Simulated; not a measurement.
# LiF (Fm-3m):Zn_Li, thermodynamic levels from a 54-atom cell

Charge states of Zn_Li in LiF (Fm-3m), set against the band edges. Model: a cell of 54 host atoms with 1 Li taken out and 1 Zn put in.

Method: place-levels on PBEsol runs: charge-transition levels and formation energies with image-charge correction and potential alignment at the atomic sites; PAW set soft_1.

### Step 1. The structure

The cell holds 54 atoms: 26 Li, 27 F and 1 Zn. Its edges and angles: a = 8.499 Å, b = 8.499 Å, c = 8.499 Å, α = 60.0°, β = 60.0°, γ = 60.0°. It derives from LiF (space group Fm-3m). Nearest the centre at fractional (0.667, 0.667, 0.333): Zn51 at 0.00 Å, F28 at 2.00 Å, F34 at 2.00 Å, F32 at 2.00 Å, F44 at 2.00 Å, F46 at 2.00 Å, F50 at 2.00 Å, Li13 at 2.83 Å.

Screening for the image-charge correction: ε∞ = 2.09, ε0 = 9.46, from a response run on this crystal (DFPT, PBEsol) at that run's own cell.

The cell's shortest repeat is 8.5 Å.

### Step 2. The runs of each charge state

A transition level is the Fermi level at which two charge states cost the same, so each charge needs its own total energy, at its own relaxed structure.

Random displacements of about 0.05 Å break the site symmetry at the start, so that the relaxation can reach a distorted minimum if there is one. Forces are taken at one point at (¼, ¼, ¼). The cell holds 1 electron more than the neutral one, with a uniform background that keeps it neutral on the whole.

The sampling was tested on the host first: at the k-points planned (1x1x1 shifted 0.25 0.25 0.25) its energy lies 0.006 eV an atom from the dense-mesh value, under the bound of 0.02 eV set for this test; that bounds the host's error, not the defect's.

One state's input; the others differ in charge, spin, start and seed, and in occupations where the table says so.

File qm1.relax/input.yaml:

```yaml
crystal:
  lattice:
    - [0.0, 6.00988155, 6.00988155]
    - [6.00988155, 0.0, 6.00988155]
    - [6.00988155, 6.00988155, 0.0]
  atoms:
    - { symbol: Li, position: [0.0, 0.0, 0.0] }
    - { symbol: F, position: [0.16666667, 0.16666667, 0.16666667] }
[... 6 atom lines left out ...]
    - { symbol: Li, position: [0.0, 0.33333333, 0.33333333] }
[... 3 atom lines left out ...]
    - { symbol: Li, position: [0.0, 0.66666667, 0.0] }
[... 1 atom line left out ...]
    - { symbol: Li, position: [0.0, 0.66666667, 0.33333333] }
[... 5 atom lines left out ...]
    - { symbol: Li, position: [0.33333333, 0.0, 0.33333333] }
[... 6 atom lines left out ...]
    - { symbol: F, position: [0.5, 0.5, 0.5] }
[... 3 atom lines left out ...]
    - { symbol: F, position: [0.5, 0.83333333, 0.16666667] }
    - { symbol: Li, position: [0.33333333, 0.66666667, 0.33333333] }
    - { symbol: F, position: [0.5, 0.83333333, 0.5] }
    - { symbol: Li, position: [0.33333333, 0.66666667, 0.66666667] }
[... 1 atom line left out ...]
    - { symbol: Li, position: [0.66666667, 0.0, 0.0] }
[... 1 atom line left out ...]
    - { symbol: Li, position: [0.66666667, 0.0, 0.33333333] }
    - { symbol: F, position: [0.83333333, 0.16666667, 0.5] }
[... 3 atom lines left out ...]
    - { symbol: F, position: [0.83333333, 0.5, 0.16666667] }
    - { symbol: Li, position: [0.66666667, 0.33333333, 0.33333333] }
    - { symbol: F, position: [0.83333333, 0.5, 0.5] }
    - { symbol: Li, position: [0.66666667, 0.33333333, 0.66666667] }
[... 1 atom line left out ...]
    - { symbol: Li, position: [0.66666667, 0.66666667, 0.0] }
    - { symbol: F, position: [0.83333333, 0.83333333, 0.16666667] }
    - { symbol: Zn, position: [0.66666667, 0.66666667, 0.33333333] }
[... 1 atom line left out ...]
    - { symbol: Li, position: [0.66666667, 0.66666667, 0.66666667] }
    - { symbol: F, position: [0.83333333, 0.83333333, 0.83333333] }
  host:
    repeats: [3, 3, 3]
    atoms:
      - { symbol: Li, position: [0.0, 0.0, 0.0] }
      - { symbol: F, position: [0.5, 0.5, 0.5] }
total_charge: -1
basis:
  ecutwfc: 420
  xc_grid: 2
hamiltonian:
  xc: pbesol
  pseudopotentials: { kind: paw, paw: { folder: soft_1 }, xc_functional: pbe }
kpoints:
  mp_grid: { grid: [1, 1, 1], shift: [0.25, 0.25, 0.25] }
scf:
  occupations: { method: fixed }
  max_iter: 60
output:
  forces: true
  charged_corrections:
    epsilon: 2.09
    static_epsilon: 9.46
    defect_position: [0.666667, 0.666667, 0.333333]
relax:
  f_tol: 0.02
  max_steps: 80
  random_displacement: { amplitude: 0.05, seed: 1926 }
checkpoint:
  write: "../qm1.relax.run"
  compress: false
  write_wavefunctions: true
  write_every: 100000
```

Command:

```sh
$ dft run input.yaml --threads 4 --pin off --max-ram 7536MiB --backend cpu --events-out ev --progress --plain --runs-dir out
```

Defect states can disperse in a cell of this size, so the energy is taken again at a 2×2×2 shifted mesh, on the relaxed structure.

The run of this state that the levels use, under PBEsol:

File qm1.point/input.yaml:

```yaml
crystal:
  checkpoint: "../qm1.relax.run"
  host: checkpoint
total_charge: -1
basis:
  ecutwfc: 420
  xc_grid: 2
hamiltonian:
  xc: pbesol
  pseudopotentials: { kind: paw, paw: { folder: soft_1 }, xc_functional: pbe }
kpoints:
  mp_grid: { grid: [2, 2, 2], shift: [0.5, 0.5, 0.5] }
scf:
  occupations: { method: fermi_dirac, width: 0.01 }
  max_iter: 60
output:
  forces: true
  eigenvalues: true
  charged_corrections:
    epsilon: 2.09
    static_epsilon: 9.46
    defect_position: [0.666667, 0.666667, 0.333333]
  eigenstates: { localisation: true }
  populations: true
  band_densities: [{ bands: [v1, v1] }, { bands: [c1, c1] }]
  write_density: true
  write_potential: true
  volumetric_format: npy
  elf: true
checkpoint:
  read: "../qm1.relax.run"
  write: "../qm1.point.run"
  compress: false
  write_wavefunctions: false
  write_every: 100000
```

Relaxations under PBEsol at one point at (¼, ¼, ¼); times on 4 threads of Arm Neoverse V1, shared host:

| charge | moment (μB) | occupations | outcome | steps | largest displacement against the far atoms (Å) | time |
| --- | --- | --- | --- | --- | --- | --- |
| −1 | 0 | fixed | converged | 6 | 0.34 | 23 s |
| 0 | 1 | fixed | converged | 6 | 0.18 | 47 s |
| +1 | 0 | fixed | converged | 4 | 0.08 | 17 s |

Single points under PBEsol at a 2×2×2 shifted mesh; times on 4 threads of Arm Neoverse V1, shared host:

| charge | moment (μB) | occupations | outcome | time |
| --- | --- | --- | --- | --- |
| −1 | 0 | fermi-dirac | converged | 29 s |
| 0 | 1 | fermi-dirac | converged | 64 s |
| +1 | 0 | fermi-dirac | converged | 29 s |

Distances (Å) from Zn51 to the nearest atoms after relaxation with PBEsol:

| charge | moment (μB) | 1. | 2. | 3. | 4. | 5. | 6. |
| --- | --- | --- | --- | --- | --- | --- | --- |
| −1 | 0 | F 2.33 | F 2.33 | F 2.33 | F 2.33 | F 2.33 | F 2.34 |
| 0 | 1 | F 2.19 | F 2.19 | F 2.19 | F 2.19 | F 2.19 | F 2.19 |
| +1 | 0 | F 2.01 | F 2.01 | F 2.01 | F 2.01 | F 2.01 | F 2.01 |

### Step 3. place-levels, PBEsol

A charged cell interacts with its images and the background, and its potential has another zero than the host's. place-levels removes the first by a point-charge model, screened by the static dielectric constant since the ions have relaxed around the charge, and the second by comparing potentials at atoms far from the defect.

The host is a run of the defect-free crystal in the same cutoffs, grids and k-points, so that basis and sampling errors cancel in part in the differences. The host is run in a cell of 2 atoms on a matching mesh. Its band edges are searched through the zone by a band path, so the gap is smaller than, or equal to, that on the mesh. Chemical potentials are energies per atom of Li (bcc) and Zn (hcp), run with the same functional and cutoff.

File levels.point.yaml:

```yaml
host:
  run: host.point.run
states: [qm1.point.run, q0_M1.point.run, qp1.point.run]
geometry_from:
  qm1.point.run: qm1.relax.run
  q0_M1.point.run: q0_M1.relax.run
  qp1.point.run: qp1.relax.run
chemical_potentials:
  Li:
    energy: -202.997011
    dataset: <sha256 of the dataset>
  Zn:
    energy: -3280.905506
    dataset: "<sha256 of the dataset>"
epsilon: 2.09
static_epsilon: 9.46
vertical:
  - { from: qm1.point.run, to: qm1.point_neutral.run }
  - { from: qp1.point.run, to: qp1.point_neutral.run }
```

Command:

```sh
$ dft place-levels levels.point.yaml -- --threads 4 --pin off --max-ram 7536MiB
```

Numbers of over 12 decimals in the logs are rounded to 6 here.

Log:

```text
[... repeated set-up lines and file paths are left out, and long positions are rounded to six places ...]
(+1/0) 6.589 eV above the valence edge, 2.468 eV under the conduction edge; not on the lower envelope
(0/-1) 6.434 eV above the valence edge, 2.623 eV under the conduction edge; not on the lower envelope
(+1/-1) 6.512 eV above the valence edge, 2.546 eV under the conduction edge: charges between them are lowest nowhere
formation energy of charge +1: -0.930 eV with the Fermi level at the valence edge
formation energy of charge 0: +5.659 eV with the Fermi level at the valence edge
formation energy of charge -1: +12.093 eV with the Fermi level at the valence edge
vertical -1 to 0: no energy, since no alignment is typed
  the change from vertical[0].from (qm1.point.run) to vertical[0].to (qm1.point_neutral.run): by its potential at epsilon 2.09 it stands at 0.666 0.662 0.336, with an rms radius of about 1.8 Å (1.0 1.0 1.0 Å across the planes of the cell's vectors); [...]
vertical +1 to 0: no energy, since no alignment is typed
  the change from vertical[1].from (qp1.point.run) to vertical[1].to (qp1.point_neutral.run): by its potential at epsilon 2.09 it stands at 0.666 0.667 0.333, with an rms radius of about 2.2 Å (1.3 1.3 1.3 Å across the planes of the cell's vectors); [...]
  edges by pbesol, gap 9.057 eV; the host is sampled to repeats of 17.00 Å
  the defect's cells are sampled to repeats of 17.00 Å, like sampling
  charge +1: -30256.9890 eV with its correction of +0.619 eV, at epsilon 9.46, aligned at sites: +0.3284 eV, mean over 21 atomic sites at or beyond 4.25 Å from the defect at [0.6667, 0.6667, 0.3333], with +0.000000 for the charge's moments and without [...]
  charge 0: +0.000 eV for its dipole among its images, +0.000 omitted
  charge -1: -30241.9725 eV with its correction of -0.016 eV, at epsilon 9.46, aligned at sites: +0.3067 eV, mean over 21 atomic sites at or beyond 4.25 Å from the defect at [0.6667, 0.6667, 0.3333], with +0.000000 for the charge's moments and without [...]
  of states[2] (qp1.point.run): it parts from the run at its places by a charge that spreads by about 1.3 Å along one vector (1.2 Å or more is wide), by its potential at epsilon 2.09, taken for that of held ions (one typed too small widens it), where the cell [...]
  of states[1] (q0_M1.point.run): its alignment with the host at atomic sites is doubtful: the cell is too small to show whether the defect's potential has decayed: take a larger one
  of states[0] (qm1.point.run): its alignment with the host at atomic sites is doubtful: the cell is too small to show whether the defect's potential has decayed: take a larger one
  of vertical[1].from (qp1.point.run): it parts from the run at its places by a charge that spreads by about 1.3 Å along one vector (1.2 Å or more is wide), by its potential at epsilon 2.09, taken for that of held ions (one typed too small widens it), where [...]
```

Run time: 0.33 s. Hardware: 4 threads of Arm Neoverse V1, shared host.

Levels between the charges placed, in eV above the valence top:

|  | gap (eV) | (+1/0) | (0/−1) |
| --- | --- | --- | --- |
| PBEsol | 9.06 | 6.59 | 6.43 |

Corrections by state:

| charge | moment (μB) | image terms and alignment (eV) | band filling (eV) | ε used | over the lowest of its charge, as the program ranks them, band filling apart (eV) |
| --- | --- | --- | --- | --- | --- |
| +1 | 0.0 | 0.619 | - | 9.46 | 0.000 |
| 0 | 1.0 | 0.000 | - | - | 0.000 |
| −1 | 0.0 | -0.016 | - | 9.46 | 0.000 |

The charged structures listed were also run neutral, and place-levels reads from each pair, by the potential or the spins, how wide the charge is by which they differ; that can be the carrier of either run.

| charge | rms radius (Å) | spread where it is widest against the cell (Å) | wide from (Å) | reading |
| --- | --- | --- | --- | --- |
| +1 | 2.2 | 1.26 | 1.20 | wide |
| −1 | 1.8 | 1.04 | 1.20 | narrow |

The neutral runs of these pairs need not share the spin of the lowest neutral state, and very wide values only mean spread over the cell.

From the program's caveats on the states, each cut to its opening words:

- charge +1: it parts from the run at its places by a charge that spreads by about 1.3 Å along one vector (1.2 Å or more is wide), by its potential at epsilon 2.09, taken [...]
- charge +1, 0 (1 μB), −1: its alignment with the host at atomic sites is doubtful: the cell is too small to show whether the defect's potential has decayed: take a larger one

The host's formation energy from the elements is -2.957 eV per atom; it sets how far the chemical potentials can move.

Limit set by the element alone; other compounds of these elements are not counted. Chemical potentials from the elements' reference states: F 0.00 eV, Li -5.91 eV, Zn 0.00 eV. Formation energies (F-rich), with the Fermi level at the valence top and at the conduction bottom (gap 9.06 eV):

| charge | at valence top (eV) | at conduction bottom (eV) | correction included (eV) |
| --- | --- | --- | --- |
| +1 | -6.84 | 2.21 | 0.62 |
| 0 | -0.25 | -0.25 | 0.00 |
| −1 | 6.18 | -2.88 | -0.02 |

```
Fermi level (eV)  lowest formation energy (eV)
            0.00                         -6.84
            0.82                         -6.02
            1.65                         -5.20
            2.47                         -4.38
            3.29                         -3.55
            4.11                         -2.73
            4.94                         -1.90
            5.77                         -1.08
            6.59                         -0.41
            7.41                         -1.23
            8.23                         -2.05
            9.06                         -2.88
```

Limit set by the element alone; other compounds of these elements are not counted. Chemical potentials from the elements' reference states: Li 0.00 eV, F -5.91 eV, Zn 0.00 eV. Formation energies (Li-rich), with the Fermi level at the valence top and at the conduction bottom (gap 9.06 eV):

| charge | at valence top (eV) | at conduction bottom (eV) | correction included (eV) |
| --- | --- | --- | --- |
| +1 | -0.93 | 8.13 | 0.62 |
| 0 | 5.66 | 5.66 | 0.00 |
| −1 | 12.09 | 3.04 | -0.02 |

(Fermi level (eV), lowest formation energy (eV)): (0.00, -0.93), (0.82, -0.11), (1.65, 0.72), (2.47, 1.54), (3.29, 2.36), (4.11, 3.18), (4.94, 4.01), (5.77, 4.84), (6.59, 5.50), (7.41, 4.68), (8.23, 3.86), (9.06, 3.04)

### Step 4. The same at the relaxations' own k-points

The relaxations' own energies give the levels at their sampling, for comparison.

File levels.relax_mesh.yaml:

```yaml
host:
  run: host.relax.run
states: [qm1.relax.run, q0_M1.relax.run, qp1.relax.run]
chemical_potentials:
  Li:
    energy: -202.997011
    dataset: <sha256 of the dataset>
  Zn:
    energy: -3280.905506
    dataset: "<sha256 of the dataset>"
```

Command:

```sh
$ dft place-levels levels.relax_mesh.yaml -- --threads 4 --pin off --max-ram 7536MiB
```

Log:

```text
[...]
formation energy of charge +1: -0.903 eV with the Fermi level at the valence edge
formation energy of charge 0: +5.620 eV with the Fermi level at the valence edge
formation energy of charge -1: +11.991 eV with the Fermi level at the valence edge
  edges by pbesol, gap 9.049 eV; the host is sampled to repeats of 8.50 Å
[... the lines on each state left out ...]
```

Run time: 0.12 s. Hardware: 4 threads.

Levels between neighbouring charges, in eV above the valence top:

|  | gap (eV) | (+1/0) | (0/−1) |
| --- | --- | --- | --- |
| one point at (¼, ¼, ¼) | 9.05 | 6.52 | 6.37 |
| a 2×2×2 shifted mesh | 9.06 | 6.59 | 6.43 |

Going from one point at (¼, ¼, ¼) to a 2×2×2 shifted mesh moves the levels that carry no band-filling term by up to 0.07 eV and formation energies against the elements by up to 0.10 eV.

### Step 5. What came out

| Item | Value |
| --- | --- |
| gap of the host | 9.06 eV (PBEsol) |
| level (plus 1/0) | 6.59 eV above the valence top, not a change between lowest states |
| level (0/minus 1) | 6.43 eV above the valence top, not a change between lowest states |
| level (plus 1/minus 1) | 6.51 eV above the valence top |
| lowest of the charges placed, just above the valence top (0.02 eV) | +1 |
| lowest of the charges placed, just below the conduction bottom (0.02 eV) | −1 |
| lowest formation energy at mid-gap of the charges run, F-rich | -2.31 eV |
| lowest formation energy at mid-gap of the charges run, Li-rich | 3.60 eV |

**Reading.** Of the charges placed (−1, 0 and +1), the lowest changes at 6.51 eV (+1/−1) above the valence top, in a gap of 9.06 eV. (+1/−1) passes over charge 0, which lies 0.08 eV above the two there; a lower structure or spin state of it, if missed, would change that. Charges above +1 and below −1 were not placed, so these runs say nothing of levels that involve them. States placed: +1 at 0 μB; 0 at 1 μB; −1 at 0 μB. Other spin states or structures, where not listed, weren't placed. Zn is taken at its element; compounds, which aren't counted here, bound the chemical potentials and would shift these formation energies. The lowest formation energy (F-rich) is negative across the gap, so the defect would form by itself: these chemical potentials lie beyond what competing compounds allow, or the host is unstable against it. Going from one point at (¼, ¼, ¼) to a 2×2×2 shifted mesh moves the levels that carry no band-filling term by up to 0.07 eV and formation energies against the elements by up to 0.10 eV. The program doubts the alignment of potentials for at least one state, a sign that the cell is small. Keep in mind: the images are only 8.5 Å apart; PBEsol makes the gap too small and tends to spread out bound carriers; where a gas molecule sets a chemical potential or the host's formation energy, its binding is uncorrected.

[Logs are printed without paths, hosts, clocks, repeated set-up lines and the standing remarks that a program may print on its own settings, such as how far it seeks lower states.]

[Hosts, paths, dates, database ids (printed as entryN), source tags and the programs' standing remarks are cut or masked in the printed files.]

[Where a table of states has a column of steps, it counts the stored structures, which are thinned; the runs took as many ionic steps or more.]

[A defect's name tells the site on which it was built; relaxed atoms can leave that site.]

[For some hosts the program warned that the k-mesh of the response run may be too coarse for force constants and the static dielectric constant; such warnings are not shown here.]
